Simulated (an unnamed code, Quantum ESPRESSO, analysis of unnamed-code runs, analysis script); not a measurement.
Computed results, one entry a study. Some values are withheld and marked by numbers in brackets.

**H_i in Be3N2 (P6_3/mmc): levels and formation energies (Quantum ESPRESSO)**

The cell holds 121 atoms: 72 Be, 48 N and 1 H. Its edges and angles: a = 9.834 Å, b = 9.834 Å, c = 9.713 Å, α = 90.0°, β = 90.0°, γ = 120.0°. It derives from Be3N2 (space group P6_3/mmc). Nearest the centre at fractional (0.500, 0.583, 0.539): Be94 at 0.88 Å, N112 at 0.96 Å, H121 at 1.71 Å, Be101 at 1.83 Å, Be42 at 1.85 Å, Be95 at 2.16 Å, Be6 at 2.19 Å, N54 at 2.21 Å.

| Item | Value |
| --- | --- |
| method | Quantum ESPRESSO plane-wave DFT, PBEsol, GBRV 1.5 PBEsol potentials; relaxation of all atoms of a defect supercell (and 2 further levels or steps) |
| program | Quantum ESPRESSO 7.5 and analysis script |
| settings of one run | k points one point (1/4, 1/4, 1/4), cutoff 544.228 eV, 269 bands, valence H: 1.0, Be: 4.0, N: 5.0 e, potential kinds H: us, Be: us, N: us, pp set GBRV 1.5 PBEsol, ecut scale 0.9, cell from relaxed with Quantum ESPRESSO at this level in an earlier run |
| cost | 3 runs, 11 min in all on 4 MPI ranks of Intel Xeon 6975P-C (Granite Rapids), shared host (the runs of this entry) |
| notes | The program’s warnings: the system is metallic, specify occupations. Of the steps between neighbouring charges, (+1/0) (3.41 eV) lies outside the gap. Where such a step puts a carrier into a host band, it costs more at these k-points than at the band edge (no band-filling term is applied), and its value means little; where the carrier stays bound, the too small gap or a large relaxation puts the step outside. What this leaves open: one k-point off the zone centre stands for the whole zone; the host was not tested for a distortion of lower energy; PBEsol makes the gap too small and tends to spread out bound carriers. |
| gap of the host | 3.24 eV |
| level (plus 1/minus 1) | [1] |
| formation energy at charge plus 1, Fermi level at the valence top, the exchanged atoms from their elements | -0.23 eV |

Q: Give the missing entries.

[1] level (plus 1/minus 1) (Be72HN48 (H_i)): 2.33 eV above the valence top. With Quantum ESPRESSO, H_i has (+1/−1) at 2.33 eV above the valence top, in a gap of 3.24 eV (charges −1 to +1 were run).

[Hosts, paths, dates, database ids (printed as entryN), source tags and the programs' standing remarks are cut or masked in the printed files.]
